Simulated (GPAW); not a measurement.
# Li K-edge XANES of LiCuO2 (Pnnm), part 2 of 3

Aim: the near-edge shape at the Li K edge of LiCuO2 (Pnnm), and what the core hole does to it.

GPAW 26.7.0; X-ray absorption from dipole matrix elements to empty bands, plane-wave PAW LDA.

So far. Step 2 (Ground state of the crystal): The mesh shows a gap of 0.40 eV, so the hole is first treated in a charged cell, without the excited electron. Step 3 (Spectrum without a core hole, Li atom 7): Main maxima below 24 eV (height): 7.6 eV (1.07), 11.7 eV (2.05) and 16.3 eV (2.21). A K edge sees empty p states on the absorber.

### Step 4. Supercell without a hole, the energy reference

Level of this step: plane-wave PAW DFT, LDA, self-consistent field (GPAW).

The photon energy needs a difference of total energies, so the cell and mesh of the coming hole run are first run without a hole.

scf.py

```python
import numpy as np
from ase import Atoms
from ase.parallel import parprint, paropen
from gpaw import GPAW, PW, FermiDirac, Mixer, MixerDif, setup_paths
from gpaw.test import gen
setup_paths.insert(0, '.')
gen('Li', name='nch1s', xcname='LDA', corehole=(1, 0, 0), write_xml=True)
from gpaw.mpi import world
world.barrier()

atoms = Atoms('Cu4O8Li4',
    cell=[[0, 0, 5.512362],
     [5.149394, 0, 2.756181],
     [0, 5.338078, 2.756181]],
    scaled_positions=[[0.5, 0.5, 0.5],
     [0, 0.5, 0.5],
     [0.25, 0, 0],
     [0.75, 0, 0],
     [0.919992, 0.303601, 0.356415],
     [0.419992, 0.303601, 0.356415],
     [0.526407, 0.803601, 0.143585],
     [0.026407, 0.803601, 0.143585],
     [0.580008, 0.696399, 0.643585],
     [0.080008, 0.696399, 0.643585],
     [0.473593, 0.196399, 0.856415],
     [0.973593, 0.196399, 0.856415],
     [0, 0.5, 0],
     [0.5, 0.5, 0],
     [0.75, 0, 0.5],
     [0.25, 0, 0.5]],
    magmoms=[1.0, 1.0, -1.0, -1.0, 0.0, 0.0, 0.0, 0.0, 0.0, 0.0, 0.0, 0.0, 0.0, 0.0, 0.0, 0.0],
    pbc=True)
atoms.calc = calc = GPAW(legacy_gpaw=True, mode=PW(500, force_complex_dtype=True), xc='LDA', setups={12: 'nch1s'},
    kpts={'size': (3, 3, 3), 'gamma': True}, occupations=FermiDirac(0.02),
    charge=0, mixer=MixerDif(0.05, 8, 50), maxiter=150,
    convergence={'density': 0.0001, 'eigenstates': 1e-6}, txt='scf.txt')
energy = atoms.get_potential_energy() + calc.get_reference_energy()
ef = calc.get_fermi_level()
out = dict(energy=energy, fermi=ef, forces=atoms.get_forces().tolist(), magmoms=atoms.get_magnetic_moments().tolist())
parprint(f'all-electron energy {energy:.4f} eV, Fermi level {ef:.4f} eV')
ev = np.array([[calc.get_eigenvalues(k, s) for k in range(len(calc.get_ibz_k_points()))] for s in range(calc.get_number_of_spins())])
out['homo'], out['lumo'], out['counts'] = ev[ev < ef].max(), ev[ev > ef].min(), sorted(set((ev < ef).sum((0, 2)).tolist()))
out['filled'] = (ev[:, 0] < ef).sum(1).tolist()
import json
with paropen('out.json', 'w') as f:
    json.dump(out, f)
```

On the command line:

```bash
OMP_NUM_THREADS=1 mpirun -n 4 gpaw python scf.py
```

Numbers of over 12 decimals in the logs are rounded to 6 here.

What it wrote:

```text
Input parameters:
  convergence: {density: 0.0001,
                eigenstates: 1e-06}
  kpts: {gamma: True,
         size: (3, 3, 3)}
  maxiter: 150
  mixer: {backend: pulay,
          beta: 0.05,
          method: difference,
          nmaxold: 8,
          weight: 50}
  mode: {ecut: 500.0,
         force_complex_dtype: True,
         name: pw}
  occupations: {fixmagmom: False,
                name: fermi-dirac,
[...]
2s(1) :    -0.105610     0.995217
*s    :     0.894390
2p(0) :    -0.041382     0.995581
*p    :     0.958618
*d    :     0.000000
--------------------------------

Diagonalizing with gridspacing h=0.050

state   all-electron     PAW
-------------------------------
2s:      -0.105610    -0.105589
2p:      -0.041382    -0.041286
*d:                    0.026692
*f:                    0.061621
-------------------------------
all-electron energy -196914.3317 eV, Fermi level 3.7805 eV
[key lines of the parts left out:]
Converged after 24 iterations.
Dipole moment: (-0.000000, 0.000000, 0.000000) |e|*Ang
Free energy:    -88.243742
Fermi level: 3.78045
```

Elapsed: 76 s, on 4 MPI ranks of Intel Xeon Platinum 8488C (Sapphire Rapids), shared host; peak memory 0.43 GiB.

Reference energy: -196914.332 eV with the cores included.

### Step 5. Spectrum with FCH, Li atom 7

The holes are 5.5 Å apart. In GPAW the data set carries the hole's charge, so charge=0 means a charged cell and charge=-1 a neutral one. The excited electron is left out and a uniform background balances the charge. After the field has converged, empty bands are computed with the density fixed and the dipole matrix elements are summed.

xas.py

```python
import numpy as np
from ase import Atoms
from ase.parallel import parprint, paropen
from gpaw import GPAW, PW, FermiDirac, Mixer, MixerDif, setup_paths
from gpaw.test import gen
setup_paths.insert(0, '.')
gen('Li', name='fch1s', xcname='LDA', corehole=(1, 0, 1), write_xml=True)
from gpaw.mpi import world
world.barrier()

atoms = Atoms('Cu4O8Li4',
    cell=[[0, 0, 5.512362],
     [5.149394, 0, 2.756181],
     [0, 5.338078, 2.756181]],
    scaled_positions=[[0.5, 0.5, 0.5],
     [0, 0.5, 0.5],
     [0.25, 0, 0],
     [0.75, 0, 0],
     [0.919992, 0.303601, 0.356415],
     [0.419992, 0.303601, 0.356415],
     [0.526407, 0.803601, 0.143585],
     [0.026407, 0.803601, 0.143585],
     [0.580008, 0.696399, 0.643585],
     [0.080008, 0.696399, 0.643585],
     [0.473593, 0.196399, 0.856415],
     [0.973593, 0.196399, 0.856415],
     [0, 0.5, 0],
     [0.5, 0.5, 0],
     [0.75, 0, 0.5],
     [0.25, 0, 0.5]],
    magmoms=[1.0, 1.0, -1.0, -1.0, 0.0, 0.0, 0.0, 0.0, 0.0, 0.0, 0.0, 0.0, 0.0, 0.0, 0.0, 0.0],
    pbc=True)
atoms.calc = calc = GPAW(legacy_gpaw=True, mode=PW(500, force_complex_dtype=True), xc='LDA', setups={12: 'fch1s'},
    kpts={'size': (3, 3, 3), 'gamma': True}, occupations=FermiDirac(0.02),
    charge=0, mixer=MixerDif(0.05, 8, 50), maxiter=150,
    convergence={'density': 0.0001, 'eigenstates': 1e-6}, txt='scf.txt')
energy = atoms.get_potential_energy() + calc.get_reference_energy()
ef = calc.get_fermi_level()
out = dict(energy=energy, fermi=ef, forces=atoms.get_forces().tolist(), magmoms=atoms.get_magnetic_moments().tolist())
parprint(f'all-electron energy {energy:.4f} eV, Fermi level {ef:.4f} eV')
ev = np.array([[calc.get_eigenvalues(k, s) for k in range(len(calc.get_ibz_k_points()))] for s in range(calc.get_number_of_spins())])
out['homo'], out['lumo'], out['counts'] = ev[ev < ef].max(), ev[ev > ef].min(), sorted(set((ev < ef).sum((0, 2)).tolist()))
out['filled'] = (ev[:, 0] < ef).sum(1).tolist()

from ase.units import Ha
from gpaw.xas import dipole_matrix_elements
nb = int(calc.get_number_of_electrons() / 2) + 93
top, nb = nb, nb + 8 + nb // 12
nscf = calc.fixed_density(kpts={'size': (4, 4, 4), 'gamma': True}, nbands=nb,
    convergence={'bands': top, 'eigenstates': 5e-3}, maxiter=60, txt='nscf.txt')
cell = atoms.cell.array
ops = [cell.T @ U.T @ np.linalg.inv(cell.T) for U in nscf.wfs.kd.symmetry.op_scc]
filled = [48, 48]  # bands filled in the ground state, by spin
E = np.arange(-6, 34, 0.1)
fwhm = np.interp(E, [4, 25], [0.9, 3.5])
Y, X, zero, highest = 0, 0, 1e9, 1e9
for spin in range(nscf.get_number_of_spins()):
    wfs = nscf.wfs
    mine = wfs.bd.get_slice()  # this rank's bands
    A = dipole_matrix_elements(wfs.setups[12])
    eps = np.zeros((wfs.kd.nibzkpts, nb))
    d = np.zeros((3, A.shape[1], wfs.kd.nibzkpts, nb), complex)
    for kpt in wfs.kpt_u:
        if kpt.s == spin and 12 in kpt.P_ani:
            eps[kpt.k, mine] = kpt.eps_n * Ha
            d[:, :, kpt.k, mine] = (kpt.weight * wfs.nspins / 2) ** 0.5 * np.inner(A, kpt.P_ani[12])
    world.sum(eps)
    world.sum(d)
    T = np.einsum('amkn,bmkn->abkn', d, d.conj()).real
    T = sum(np.einsum('ai,ijkn,bj->abkn', R, T, R) for R in ops) / len(ops)
    empty = np.ones_like(eps, bool) & (np.arange(nb) >= filled[spin])
    zero, highest = min(zero, eps[empty].min()), min(highest, eps[:, top - 1].min())
    lines = [(eps, T, empty)] if spin == 0 else lines + [(eps, T, empty)]
for eps, T, empty in lines:
    f = np.einsum('aakn->akn', T).reshape(3, -1)
    x = eps.ravel() - zero
    w = np.interp(x, E, fwhm) / 2.35482
    g = np.exp(-0.5 * ((E[:, None] - x) / w) ** 2) / (w * (2 * np.pi) ** 0.5)
    Y = Y + (f * empty.ravel()) @ g.T
    X = X + (f * ~empty.ravel()) @ g.T
out.update(E=E.round(2).tolist(), xas=Y.tolist(), xes=X.tolist(), zero=zero, valid=highest - zero, nk=len(eps), nb=nb)
for i in range(0, len(E), 10):
    parprint(f'{E[i]:7.2f}', *(f'{v:10.3e}' for v in Y[:, i]))
import json
with paropen('out.json', 'w') as f:
    json.dump(out, f)
```

On the command line:

```bash
OMP_NUM_THREADS=1 mpirun -n 4 gpaw python xas.py
```

What it wrote:

```text
Input parameters:
  convergence: {density: 0.0001,
                eigenstates: 1e-06}
  kpts: {gamma: True,
         size: (3, 3, 3)}
  maxiter: 150
  mixer: {backend: pulay,
          beta: 0.05,
          method: difference,
          nmaxold: 8,
          weight: 50}
  mode: {ecut: 500.0,
         force_complex_dtype: True,
         name: pw}
  occupations: {fixmagmom: False,
                name: fermi-dirac,
                width: 0.02}
  setups: {12: fch1s}

Initialize ...

[... PAW data sets ...]

Reference energy: -196758.699323  # eV

Spin-polarized calculation.
Initial magnetic moment: 0.000000

[... convergence settings ...]
Symmetries present (total): 2
  [... symmetry matrices ...]

27 k-points: 3 x 3 x 3 Monkhorst-Pack grid
14 k-points in the irreducible part of the Brillouin zone
       k-points in crystal coordinates                weights
   0:     0.00000000    0.00000000    0.00000000          1/27
   1:     0.00000000    0.00000000    0.33333333          2/27
   2:     0.00000000    0.33333333   -0.33333333          2/27
   3:     0.00000000    0.33333333    0.00000000          2/27
   4:     0.00000000    0.33333333    0.33333333          2/27
   5:     0.33333333   -0.33333333   -0.33333333          2/27
   6:     0.33333333   -0.33333333    0.00000000          2/27
   7:     0.33333333   -0.33333333    0.33333333          2/27
   8:     0.33333333    0.00000000   -0.33333333          2/27
   9:     0.33333333    0.00000000    0.00000000          2/27
          ...
  13:     0.33333333    0.33333333    0.33333333          2/27

Wave functions: Plane wave expansion
  Cutoff energy: 500.000 eV
  Number of coefficients (min, max): 3819, 3856
  Pulay-stress correction: 0.000000 eV/Ang^3 (de/decut=0.000000)
  Using FFTW library
  Wavefunction extrapolation:
    Improved wavefunction reuse through dual PAW basis

Occupation numbers: Fermi-Dirac:
  width: 0.0200  # eV

Eigensolver
   Davidson(niter=2)

Densities:
  Coarse grid: 30*32*32 grid
  Fine grid: 60*64*64 grid
  Total Charge: 1.000000

Density mixing:
  Method: difference
  Backend: pulay
  Linear mixing parameter: 0.05
  old densities: 8
  Width of damping distribution: 1.1
  Damping of long wavelength oscillations: 50

[... Hamiltonian set-up ...]
Number of atoms: 16
Number of atomic orbitals: 84
Number of bands in calculation: 62
Number of valence electrons: 96
Bands to converge: occupied

... initialized

Initializing position-dependent things.

Density initialized from atomic densities
Creating initial wave functions:
  62 bands from LCAO basis set

            O

                  O
            O
         Li    Cu
                  O
            O
       CuLi  LiCu
                  O

       Cu    Li

Atomic positions and initial magnetic moments

Positions:
   0 Cu     2.574697    2.669039    5.512362    ( 0.0000,  0.0000,  1.0000)
   1 Cu     2.574697    2.669039    2.756181    ( 0.0000,  0.0000,  1.0000)
   2 Cu     0.000000    0.000000    1.378091    ( 0.0000,  0.0000, -1.0000)
   3 Cu     0.000000    0.000000    4.134272    ( 0.0000,  0.0000, -1.0000)
   4 O      1.563361    1.902571    6.890453    ( 0.0000,  0.0000,  0.0000)
   5 O      1.563361    1.902571    4.134272    ( 0.0000,  0.0000,  0.0000)
   6 O      4.138058    0.766468    5.512362    ( 0.0000,  0.0000,  0.0000)
[...]
13 Li     2.574697    0.000000    4.134272    ( 0.0000,  0.0000,  0.0000)
  14 Li     0.000000    2.669039    5.512362    ( 0.0000,  0.0000,  0.0000)
  15 Li     0.000000    2.669039    2.756181    ( 0.0000,  0.0000,  0.0000)

Unit cell:
           periodic     x           y           z      points  spacing
  1. axis:    yes    0.000000    0.000000    5.512362    30     0.1474
  2. axis:    yes    5.149394    0.000000    2.756181    32     0.1609
  3. axis:    yes    0.000000    5.338078    2.756181    32     0.1668

[...]
iter:  17  -107.377255c  -6.78c -3.94    +0.0000
iter:  18  -107.377257c  -7.07c -4.06c   +0.0000

Converged after 18 iterations.

Dipole moment: (-0.000000, 0.000000, 0.000000) |e|*Ang

Total magnetic moment: (0.000000, 0.000000, 0.000001)
Local magnetic moments:
   0 Cu ( 0.000000,  0.000000,  0.000267)
   1 Cu ( 0.000000,  0.000000,  0.000267)
   2 Cu ( 0.000000,  0.000000, -0.000452)
   3 Cu ( 0.000000,  0.000000, -0.000452)
   4 O  ( 0.000000,  0.000000,  0.011323)
   5 O  ( 0.000000,  0.000000, -0.000233)
   6 O  ( 0.000000,  0.000000,  0.008067)
   7 O  ( 0.000000,  0.000000,  0.008067)
   8 O  ( 0.000000,  0.000000, -0.000233)
   9 O  ( 0.000000,  0.000000,  0.011323)
  10 O  ( 0.000000,  0.000000,  0.008067)
  11 O  ( 0.000000,  0.000000,  0.008067)
  12 Li ( 0.000000,  0.000000, -0.048896)
  13 Li ( 0.000000,  0.000000, -0.000262)
  14 Li ( 0.000000,  0.000000,  0.000309)
  15 Li ( 0.000000,  0.000000,  0.000309)

Energy contributions relative to reference atoms: (reference = -196758.699323)

Kinetic:        -63.008645
Potential:      +24.652480
External:        +0.000000
XC:             -69.713864
Entropy (-ST):   -0.000007
Local:           +0.692775
SIC:             +0.000000
--------------------------
Free energy:   -107.377261
Extrapolated:  -107.377257

Spin contamination: 1.375937 electrons
Showing only first 2 kpts
                      Up                     Down
 Kpt  Band  Eigenvalues  Occupancy  Eigenvalues  Occupancy
  0    46      3.28775    1.00000      3.28892    1.00000
  0    47      3.80117    0.99981      3.80856    0.99973
  0    48      4.26817    0.00000      4.26433    0.00000
  0    49      4.42406    0.00000      4.42329    0.00000

  1    46      3.18930    1.00000      3.18827    1.00000
  1    47      3.54490    1.00000      3.54924    1.00000
  1    48      4.64816    0.00000      4.64847    0.00000
  1    49      4.78382    0.00000      4.78678    0.00000

Fermi level: 3.97261

Gap: 0.346 eV
Transition (v -> c):
  (s=1, k=0, n=47, [0.00, 0.00, 0.00]) -> (s=1, k=5, n=48, [0.33, -0.33, -0.33])
Direct/indirect transitions are different
Direct gap: 0.456 eV
Transition at: (s=1, k=0, n=47, [0.00, 0.00, 0.00])

Forces in eV/Ang:
  0 Cu    0.00000    0.00000    0.00000
  1 Cu    0.00000    0.00000    0.00000
  2 Cu   -0.50898   -0.33261   -0.00000
  3 Cu    0.50898    0.33261    0.00000
  4 O     1.04608   -0.95445   -0.00002
  5 O     0.50343    0.25523   -0.00001
  6 O    -0.45887   -0.46722    0.68153
[...]
13 Li    0.00000    0.00000    0.00000
 14 Li    0.00000    0.00000   -0.13748
 15 Li   -0.00000   -0.00000    0.13748
Scalar-relativistic atomic LDA calculation for Li (Lithium, Z=3)
Core hole in 1s state (1s occupation: 1.0)
300 radial gridpoints.
|------------------------------------------------|
|------------------------------------------------|
[... the atom generator's iteration count ...]

Energy contributions:
-------------------------
Kinetic:       +4.802428
XC:            -0.868730
Potential:     -8.792701
-------------------------
Total:         -4.859003

state      eigenvalue         ekin         rmax
-----------------------------------------------
1s^1.0 :    -3.111117     4.172383        0.342
2s^1.0 :    -0.451969     0.630045        2.146
2p^0.0 :    -0.373048     0.566752        1.896
-----------------------------------------------
(units: Bohr and Hartree)

Generating PAW setup
Kinetic energy of the core from tauc = 4.172937
Cutoffs:
rc(s)=2.000
rc(p)=2.000
rc(d)=2.000
rc(vbar)=1.800
rc(comp)=2.000
rc(nct)=2.000

Kinetic energy of the core states: 4.172383
Charge: 1.0
Core electrons: 1.0
Valence electrons: 1.0
Pseudo-core charge: 0.040575
Shape function alpha=2.500
Pseudo-electron charge 1.068451
state    eigenvalue         norm
--------------------------------
2s(1) :    -0.451969     1.027876
*s    :     0.548031
2p(0) :    -0.373048     0.945113
*p    :     0.626952
*d    :     0.000000
--------------------------------

Diagonalizing with gridspacing h=0.050

state   all-electron     PAW
-------------------------------
2s:      -0.451969    -0.451984
2p:      -0.373048    -0.373160
*d:                   -0.093511
*f:                   -0.020693
-------------------------------
all-electron energy -196866.0766 eV, Fermi level 3.9726 eV
  -6.00  1.641e-58  2.351e-59  4.416e-61
  -5.00  3.974e-42  6.147e-43  2.274e-44
  -4.00  1.066e-28  1.885e-29  1.381e-30
  -3.00  3.270e-18  7.145e-19  1.003e-19
  -2.00  1.206e-10  3.524e-11  9.003e-12
  -1.00  5.928e-06  2.434e-06  1.130e-06
  -0.00  5.648e-04  3.118e-04  2.913e-04
[...]
31.00  2.844e-03  3.229e-03  3.759e-03
  32.00  3.144e-03  3.231e-03  3.589e-03
  33.00  3.407e-03  3.200e-03  3.369e-03
```

Wall time 3.4 min (4 MPI ranks); peak memory 0.68 GiB; 13 min of CPU time.

The Li K spectrum, Li atom 7, full core hole (charged cell) (energy from the lowest empty level; intensity scaled to a mean of 1 over the first 20 eV; polarised curves are means over the symmetry-equivalent atoms):

| E (eV) | isotropic | ε ∥ x | ε ∥ y | ε ∥ z |
| --- | --- | --- | --- | --- |
| -2.00 | 0.00 | 0.00 | 0.00 | 0.00 |
| -1.25 | 0.00 | 0.00 | 0.00 | 0.00 |
| -0.50 | 0.01 | 0.02 | 0.01 | 0.01 |
| 0.25 | 0.09 | 0.12 | 0.07 | 0.08 |
| 1.00 | 0.04 | 0.03 | 0.02 | 0.06 |
| 1.75 | 0.00 | 0.00 | 0.00 | 0.00 |
| 2.50 | 0.00 | 0.00 | 0.00 | 0.00 |
| 3.25 | 0.00 | 0.00 | 0.00 | 0.00 |
| 4.00 | 0.03 | 0.03 | 0.02 | 0.05 |
| 4.75 | 0.56 | 0.27 | 0.14 | 1.26 |
| 5.50 | 2.69 | 1.39 | 1.21 | 5.46 |
| 6.25 | 4.14 | 3.78 | 4.11 | 4.52 |
| 7.00 | 3.08 | 4.32 | 3.65 | 1.27 |
| 7.75 | 1.70 | 2.34 | 2.19 | 0.57 |
| 8.50 | 1.48 | 1.81 | 1.90 | 0.72 |
| 9.25 | 1.71 | 2.10 | 2.05 | 0.98 |
| 10.00 | 1.70 | 1.76 | 2.23 | 1.10 |
| 10.75 | 1.24 | 1.18 | 1.66 | 0.90 |
| 11.50 | 0.93 | 0.94 | 0.97 | 0.88 |
| 12.25 | 0.86 | 0.81 | 0.67 | 1.10 |
| 13.00 | 0.91 | 0.67 | 0.74 | 1.32 |
| 13.75 | 0.97 | 0.58 | 0.87 | 1.47 |
| 14.50 | 0.94 | 0.58 | 0.86 | 1.37 |
| 15.25 | 0.82 | 0.62 | 0.78 | 1.07 |
| 16.00 | 0.70 | 0.62 | 0.66 | 0.82 |
| 16.75 | 0.57 | 0.57 | 0.50 | 0.64 |
| 17.50 | 0.45 | 0.51 | 0.36 | 0.49 |
| 18.25 | 0.37 | 0.47 | 0.27 | 0.39 |
| 19.00 | 0.33 | 0.44 | 0.24 | 0.32 |
| 19.75 | 0.31 | 0.42 | 0.24 | 0.27 |
| 20.50 | 0.29 | 0.41 | 0.25 | 0.22 |
| 21.25 | 0.29 | 0.40 | 0.27 | 0.20 |
| 22.00 | 0.30 | 0.40 | 0.29 | 0.20 |
| 22.75 | 0.32 | 0.41 | 0.32 | 0.23 |
| 23.50 | 0.34 | 0.41 | 0.33 | 0.27 |
| 24.25 | 0.35 | 0.39 | 0.34 | 0.31 |
| 25.00 | 0.35 | 0.37 | 0.35 | 0.34 |
| 25.75 | 0.37 | 0.35 | 0.38 | 0.37 |
| 26.50 | 0.40 | 0.34 | 0.45 | 0.41 |
| 27.25 | 0.44 | 0.33 | 0.52 | 0.47 |
| 28.00 | 0.49 | 0.35 | 0.58 | 0.54 |
| 28.75 | 0.52 | 0.37 | 0.60 | 0.60 |
| 29.50 | 0.55 | 0.41 | 0.59 | 0.64 |
| 30.25 | 0.56 | 0.45 | 0.57 | 0.65 |
| 31.00 | 0.56 | 0.49 | 0.55 | 0.64 |
| 31.75 | 0.56 | 0.52 | 0.55 | 0.62 |

Main maxima below 24 eV (height): 6.3 eV (4.15), 9.6 eV (1.78) and 13.9 eV (0.98). 

The hole costs E(hole) − E(ground) = 48.26 eV, and the lowest empty level of the hole cell on the spectrum's mesh lies at 4.07 eV, which puts the zero at 52.32 eV.

(Part 2 of 3 ends here.)

[Banner, clock and machine lines of the logs are left out without a mark of their own.]

[Logs are printed without paths, hosts, clocks, repeated set-up lines and the standing remarks that a program may print on its own settings, such as how far it seeks lower states.]

[Hosts, paths, dates, database ids (printed as entryN), source tags and the programs' standing remarks are cut or masked in the printed files.]

[Lists of maxima count a maximum above −3 eV only where it reaches 4 % of the highest in the window and stands out from its surroundings by 2 % of it (1.5 % where it reaches 55 %); shoulders and weaker maxima are passed over, and of the rest the first, up to two pre-edge ones and the few strongest are named.]
